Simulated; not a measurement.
# V_O (site 1) (0) in a 48-atom cell of ZrO2 (P2_1/c), part 2 of 2

Aim: the structure, spin and electronic states of V_O (site 1) in ZrO2 (P2_1/c) with charge 0. The model is a cell of 48 host atoms with 1 O taken out.

Plane-wave PAW DFT, r2SCAN; relaxation and single points of a defect supercell.

So far: Set-up; Relaxation, r2SCAN.

## Step 3: Single point on the relaxed structure

Level of this step: plane-wave PAW DFT, r2SCAN; single point of a neutral defect supercell on the structure relaxed with r2SCAN; PAW set soft_1.

The relaxed structure is kept and the sampling changed to a 2×2×2 shifted mesh. This run also reports how far each state near the gap is spread.

The sampling is now a 2×2×2 shifted mesh.

q0.point/input.yaml reads:

```yaml
crystal:
  checkpoint: "../q0.relax.run"
  host: checkpoint
basis:
  ecutwfc: 500
  xc_grid: 2
hamiltonian:
  xc: r2scan
  pseudopotentials: { kind: paw, paw: { folder: soft_1 } }
kpoints:
  mp_grid: { grid: [2, 2, 2], shift: [0.5, 0.5, 0.5] }
scf:
  occupations: { method: fermi_dirac, width: 0.01 }
  max_iter: 60
output:
  forces: true
  eigenvalues: true
  charged_corrections:
    epsilon: [[5.41, 0.0, 0.17], [0.0, 5.46, 0.0], [0.17, 0.0, 5.06]]
    static_epsilon: [[24.57, 0.0, 1.56], [0.0, 22.75, 0.0], [1.56, 0.0, 17.9]]
    defect_position: [0.382361, 0.536245, 0.396512]
  eigenstates: { localisation: true }
  populations: true
  band_densities: [{ bands: [v1, v1] }, { bands: [c1, c1] }]
  write_density: true
  write_potential: true
  volumetric_format: npy
checkpoint:
  read: "../q0.relax.run"
  write: "../q0.point.run"
  compress: false
  write_wavefunctions: false
  write_every: 100000
```

Command:

```console
> dft run input.yaml --threads 4 --pin off --max-ram 7536MiB --backend cpu --events-out ev --progress --plain --runs-dir out
```

Numbers of over 12 decimals in the logs are rounded to 6 here.

The program printed:

```text
[...]
crystal.checkpoint: the structure is that of <dir>, a `relax` run, at its step 6: its result, under r2scan at a charge of 0 e; 47 atoms read, 0 with a starting moment; crystal.structure_sha256 for this input is
[...]
Crystal: 47 atoms, lattice volume = 566.380 Å³
Basis set: ecut = 500 eV, 14407 PW (Γ), exchange–correlation on 144×128×144 points (8 copies of the dense FFT grid, shifted against one another)
Bands: 236, of which v1, the nominal top of the filled ones, is band 189 counted from 1 (188 counted from 0)
Symmetry: 1 space group operations
[...]
k-points: 4 of 8 (time reversal used)
[...]
Stability of the state it starts from, as read at its close in the unpolarized treatment: not read negative (Ritz values of 1 − χ₀K, real part plus size of imaginary part, from 0.93 to 1.4, by its mixing steps under no symmetry)
[...]
SCF iter   6: F=-84839.659985 eV  HF=-84839.659985 eV  |F-HF|=2.46e-8  |Δ(HF+E_count)|=   2.04e-9  Δρ=3.12e-6  dr2=4.33e-8  dr2_τ=5.73e-9  ethr=2.65e-11  ⟨swp⟩=11.5  Hψ=5914  notcnv=0
SCF 1 converged in 6 iterations: F = -84839.659985 eV  dr2 = 4.33e-8
[...]
SCF converged after 6 iterations
Free energy (F): -84839.659985 eV
[...]
Internal energy: -84839.659985 eV  (E = F + TS)
E sigma→0 (E₀):  -84839.659985 eV
Fermi energy:    13.219279 eV
[...]
--- Forces (eV/Å), atoms counted from 1 ---
  atom   1  Zr    -0.00629705    -0.01504884     0.01212134
  atom   2  Zr     0.01157842    -0.01777780     0.01797383
  [... 3 atoms left out ...]
  atom   6  Zr    -0.00290557     0.00608682    -0.01164262
  [... 4 atoms left out ...]
  atom  11  Zr    -0.03737999    -0.00767958     0.02774256
  [... 1 atom left out ...]
  atom  13  Zr    -0.00014097    -0.00435311    -0.01356930
  [... 7 atoms left out ...]
  atom  21  O      0.00398615     0.00793196     0.01523098
  [... 3 atoms left out ...]
  atom  25  O      0.01217398     0.00994877     0.03083610
  [... 2 atoms left out ...]
  atom  28  O      0.00359304     0.00790256     0.01038730
  atom  29  O      0.01424741     0.00490087     0.00706953
  [... 1 atom left out ...]
  atom  31  O      0.03342263     0.00570839    -0.00972694
  [... 11 atoms left out ...]
  atom  43  O      0.00895310    -0.01551110    -0.02239867
  [... 4 atoms left out ...]
  max |Σ_I F_I| component: 1.05e-3 eV/Å
--- Band table (eV) ---
[...]
[... further k-points left out ...]
--- Löwdin populations: 47 sites ---
  site symbol       q [e]
     0     Zr     10.4490
     1     Zr     10.6315
  [... 3 atoms left out ...]
     5     Zr     10.5734
  [... 4 atoms left out ...]
    10     Zr     10.6687
  [... 1 atom left out ...]
    12     Zr     10.6387
  [... 7 atoms left out ...]
    20      O      6.6879
  [... 3 atoms left out ...]
    24      O      6.7488
  [... 2 atoms left out ...]
    27      O      6.7425
    28      O      6.7380
  [... 1 atom left out ...]
    30      O      6.7475
  [... 11 atoms left out ...]
    42      O      6.7021
  [... 4 atoms left out ...]
  spilling = 0.004353 (of n_electrons = 378.000000)
--- Band densities, each state counted as filled ---
  window                                       electrons  max residual (eV)  cut levels
  bands: [v1, v1]                               2.000000             3.2e-9           0
  bands: [c1, c1]                               2.000000             1.7e-4           0
```

Run time: 68 s. Hardware: 4 threads of Arm Neoverse V1, shared host; peak memory 3.3 GiB; 4.3 min of CPU time.

Under r2SCAN at a 2×2×2 shifted mesh the largest force component on this structure is 0.04 eV/Å.

From eigenstates.tsv, first k-point; energies on the run's zero. The participation number counts the atoms that a state is spread over, of 47; bands count from 0.

| spin | band | energy (eV) | occupation | participation | largest share on | share |
| --- | --- | --- | --- | --- | --- | --- |
| both | 183 | 9.316 | 2.00 | 31.3 | O19 | 0.06 |
| both | 184 | 9.496 | 2.00 | 19.2 | O40 | 0.11 |
| both | 185 | 9.508 | 2.00 | 18.9 | O24 | 0.08 |
| both | 186 | 9.548 | 2.00 | 17.0 | O47 | 0.12 |
| both | 187 | 9.556 | 2.00 | 17.5 | O23 | 0.10 |
| both | 188 | 12.429 | 2.00 | 8.3 | Zr11 | 0.21 |
| both | 189 | 14.147 | 0.00 | 18.9 | Zr11 | 0.13 |
| both | 190 | 14.284 | 0.00 | 30.7 | Zr2 | 0.07 |
| both | 191 | 14.397 | 0.00 | 26.6 | Zr6 | 0.08 |
| both | 192 | 14.555 | 0.00 | 23.0 | Zr2 | 0.11 |
| both | 193 | 14.664 | 0.00 | 26.9 | Zr1 | 0.09 |

Under r2SCAN at the first k-point of a 2×2×2 shifted mesh, the highest filled state is spread over 8 of 47 atoms, and the lowest empty one, 1.72 eV above it, is spread over 19 of 47 atoms.

Löwdin populations of the atoms near the centre, and their excess over far atoms of the same element, which can also hold differences between inequivalent host sites (the log counts sites from 0):

| atom | distance from the centre (Å) | electrons | excess |
| --- | --- | --- | --- |
| Zr2 | 2.15 | 10.631 | 0.184 |
| Zr11 | 2.16 | 10.669 | 0.221 |
| Zr13 | 2.26 | 10.639 | 0.191 |
| Zr6 | 2.29 | 10.573 | 0.126 |
| O29 | 2.52 | 6.738 | 0.010 |
| O21 | 2.54 | 6.688 | -0.040 |
| O28 | 2.61 | 6.743 | 0.015 |
| O25 | 2.62 | 6.749 | 0.021 |

Smooth density of the highest filled band in the bc plane at fractional x = 0.382, through the centre, with atoms of Zr and O within 0.45 Å of it.

Values in Å⁻³, 13 rows by 16 columns, each cell a mean:
```
0.00 0.00 0.00 0.00 0.00 0.00 0.00 0.00 0.00 0.00 0.00 0.00 0.00 0.00 0.00 0.00
0.00 0.00 0.00 0.00 0.00 0.00 0.00 0.00 0.00 0.00 0.00 0.00 0.00 0.00 0.00 0.00
0.00 0.00 0.00 0.00 0.00 0.00 0.00 0.00 0.00 0.00 0.00 0.00 0.00 0.00 0.00 0.00
0.00 0.00 0.00 0.00 0.00 0.00 0.00 0.02 0.01 0.00 0.00 0.00 0.00 0.00 0.00 0.00
0.00 0.00 0.00 0.00 0.00 0.00 0.01 0.03 0.02 0.01 0.00 0.00 0.00 0.00 0.00 0.00
0.00 0.00 0.00 0.00 0.00 0.00 0.00 0.02 0.02 0.02 0.02 0.01 0.00 0.00 0.00 0.00
0.00 0.00 0.00 0.00 0.00 0.00 0.01 0.06 0.09 0.08 0.05 0.03 0.00 0.00 0.00 0.00
0.00 0.00 0.00 0.00 0.00 0.01 0.04 0.11 0.13 0.13 0.11 0.05 0.01 0.01 0.01 0.00
0.00 0.00 0.00 0.00 0.00 0.01 0.06 0.13 0.14 0.12 0.09 0.03 0.04 0.09 0.02 0.00
0.00 0.00 0.00 0.01 0.03 0.00 0.04 0.07 0.06 0.04 0.01 0.00 0.01 0.02 0.00 0.00
0.00 0.00 0.02 0.01 0.00 0.00 0.01 0.01 0.01 0.00 0.00 0.00 0.00 0.00 0.00 0.00
0.00 0.00 0.00 0.00 0.00 0.00 0.00 0.00 0.00 0.00 0.00 0.00 0.00 0.00 0.00 0.00
0.00 0.00 0.00 0.00 0.00 0.00 0.00 0.00 0.00 0.00 0.00 0.00 0.00 0.00 0.00 0.00
```
Columns run along b (8.6 Å), rows up along c (9.6 Å). Atoms in or near the plane, at fractional coordinates: Zr at (0.26, 0.84), Zr at (0.76, 0.34), Zr at (0.01, 0.13), Zr at (0.51, 0.63), O at (0.21, 0.21), O at (0.70, 0.70), O at (0.03, 0.90), O at (0.21, 0.60), O at (0.71, 0.10).

Smooth density of the lowest empty band in the bc plane at fractional x = 0.382, through the centre, with atoms of Zr and O within 0.45 Å of it.

Ten steps, logarithmic in the rise over the least value, from '0' (0.00 Å⁻³) to '9' (0.14 Å⁻³), each cell a mean:
```
232001124432111110112321
442123356532111100111100
442124466421000000011001
320134443100000000000001
002466431000111000000000
123565321012332111110011
223332110135543111200122
111101100357642001000111
000023201355553111000000
000134100135664321100000
000121001344555432200000
000000001234555444311221
100000001234544445414542
100000001233333356568853
000000001221001246699852
000000011002334677677520
111111010245667898663100
233332211467777885563101
555332313566666652331012
653102103555554321200124
443211001333322113311134
665310000000000134211134
554210000221001232001454
232100012332111210012442
```
Columns run along b (8.6 Å), rows up along c (9.6 Å). Atoms in or near the plane, at fractional coordinates: Zr at (0.26, 0.84), Zr at (0.76, 0.34), Zr at (0.01, 0.13), Zr at (0.51, 0.63), O at (0.21, 0.21), O at (0.70, 0.70), O at (0.03, 0.90), O at (0.21, 0.60), O at (0.71, 0.10).

Valence density in the bc plane at fractional x = 0.382, through the centre, with atoms of Zr and O within 0.45 Å of it. It is the smooth field of the valence electrons, not physical close to the nuclei.

Values in e/Å³, 13 rows by 16 columns, each cell a mean:
```
2.7 2.6 0.6 0.3 0.9 0.9 0.3 0.1 0.1 0.1 0.1 0.1 0.0 0.1 0.1 0.6
5.5 2.9 0.8 2.6 3.8 2.7 0.4 0.3 0.3 0.1 0.0 0.1 0.1 0.1 0.2 1.7
0.7 0.3 0.8 3.0 3.0 1.2 0.3 0.5 0.4 0.1 0.2 0.8 1.2 0.4 0.2 0.5
0.1 0.1 0.2 0.7 0.7 0.3 0.2 0.5 0.9 0.5 1.1 3.7 2.8 0.5 0.1 0.1
0.1 0.1 0.7 3.7 3.2 0.7 0.9 3.2 3.6 1.5 0.7 1.0 0.5 0.1 0.1 0.1
0.1 0.2 1.3 3.7 1.8 0.4 1.4 3.1 2.3 0.5 0.1 0.1 0.1 0.3 0.4 0.2
0.1 0.1 0.2 0.3 0.1 0.1 0.2 0.4 0.2 0.1 0.1 0.1 0.2 0.4 0.3 0.1
0.2 0.1 0.0 0.0 0.0 0.1 0.1 0.1 0.2 0.1 0.2 1.1 2.5 1.8 0.4 0.2
0.4 0.1 0.1 0.2 0.4 0.3 0.2 0.2 0.2 0.2 0.8 3.4 4.0 2.3 0.5 0.5
0.3 0.2 0.6 2.7 2.8 0.7 0.2 0.1 0.1 0.1 0.5 1.6 1.5 0.4 0.3 0.4
2.3 1.2 1.0 2.5 1.4 0.3 0.1 0.1 0.1 0.1 0.3 1.3 1.6 0.5 0.4 1.5
3.6 1.1 0.3 0.2 0.1 0.2 0.3 0.2 0.1 0.1 1.4 5.2 3.5 0.6 1.4 3.8
1.0 0.3 0.1 0.1 0.1 0.3 0.4 0.2 0.1 0.2 0.7 1.3 0.6 0.2 0.7 1.5
```
Columns run along b (8.6 Å), rows up along c (9.6 Å). Atoms in or near the plane, at fractional coordinates: Zr at (0.26, 0.84), Zr at (0.76, 0.34), Zr at (0.01, 0.13), Zr at (0.51, 0.63), O at (0.21, 0.21), O at (0.70, 0.70), O at (0.03, 0.90), O at (0.21, 0.60), O at (0.71, 0.10).

From the caveats of place-levels on the r2SCAN run of this state at a 2×2×2 shifted mesh, each cut to its opening words:

- charge 0: its displacements don't fall off away from the defect: farther atoms stand 0.011 Å off the host's places

## Step 4: Summary of results

| Quantity | Value |
| --- | --- |
| charge | 0 |
| total moment | none, the run has no spin polarisation |
| energy gained in the first finished relaxation of this state as set up | 0.93 eV, from the randomly displaced start |
| largest displacement from the ideal sites | 0.07 Å |
| atoms nearest to the centre | Zr 2.15, Zr 2.16, Zr 2.26, Zr 2.29, O 2.52, O 2.54 Å |
| highest filled state at the first k-point | spread over 8 of 47 atoms |
| lowest empty state at the first k-point | 1.72 eV above it, spread over 19 of 47 atoms |

**Reading.** At charge 0 the cell relaxes by 0.93 eV from its start (a figure that depends in part on that start) in its first finished relaxation; after the last one (r2SCAN) atoms stand up to 0.07 Å from the ideal sites; at the first k-point the highest filled state is spread over 8 of 47 atoms and the lowest empty one lies 1.72 eV above it. place-levels (r2SCAN) holds charge 0 at 0 μB, and puts (+1/0) at 2.94 eV and (0/−1) at 4.13 eV above the valence top, with a gap of 4.16 eV. The energy fell by 0.927 eV from the randomly displaced start; against the sites as typed, O29 ends farthest off, by 0.07 Å, once the mean shift is taken out. What this leaves open: the images are only 8.6 Å apart; r2SCAN makes the gap too small and tends to spread out bound carriers.

[Logs are printed without paths, hosts, clocks, repeated set-up lines and the standing remarks that a program may print on its own settings, such as how far it seeks lower states.]

[Hosts, paths, dates, database ids (printed as entryN), source tags and the programs' standing remarks are cut or masked in the printed files.]

[A defect's name tells the site on which it was built; relaxed atoms can leave that site.]

[For some hosts the program warned that the k-mesh of the response run may be too coarse for force constants and the static dielectric constant; such warnings are not shown here.]
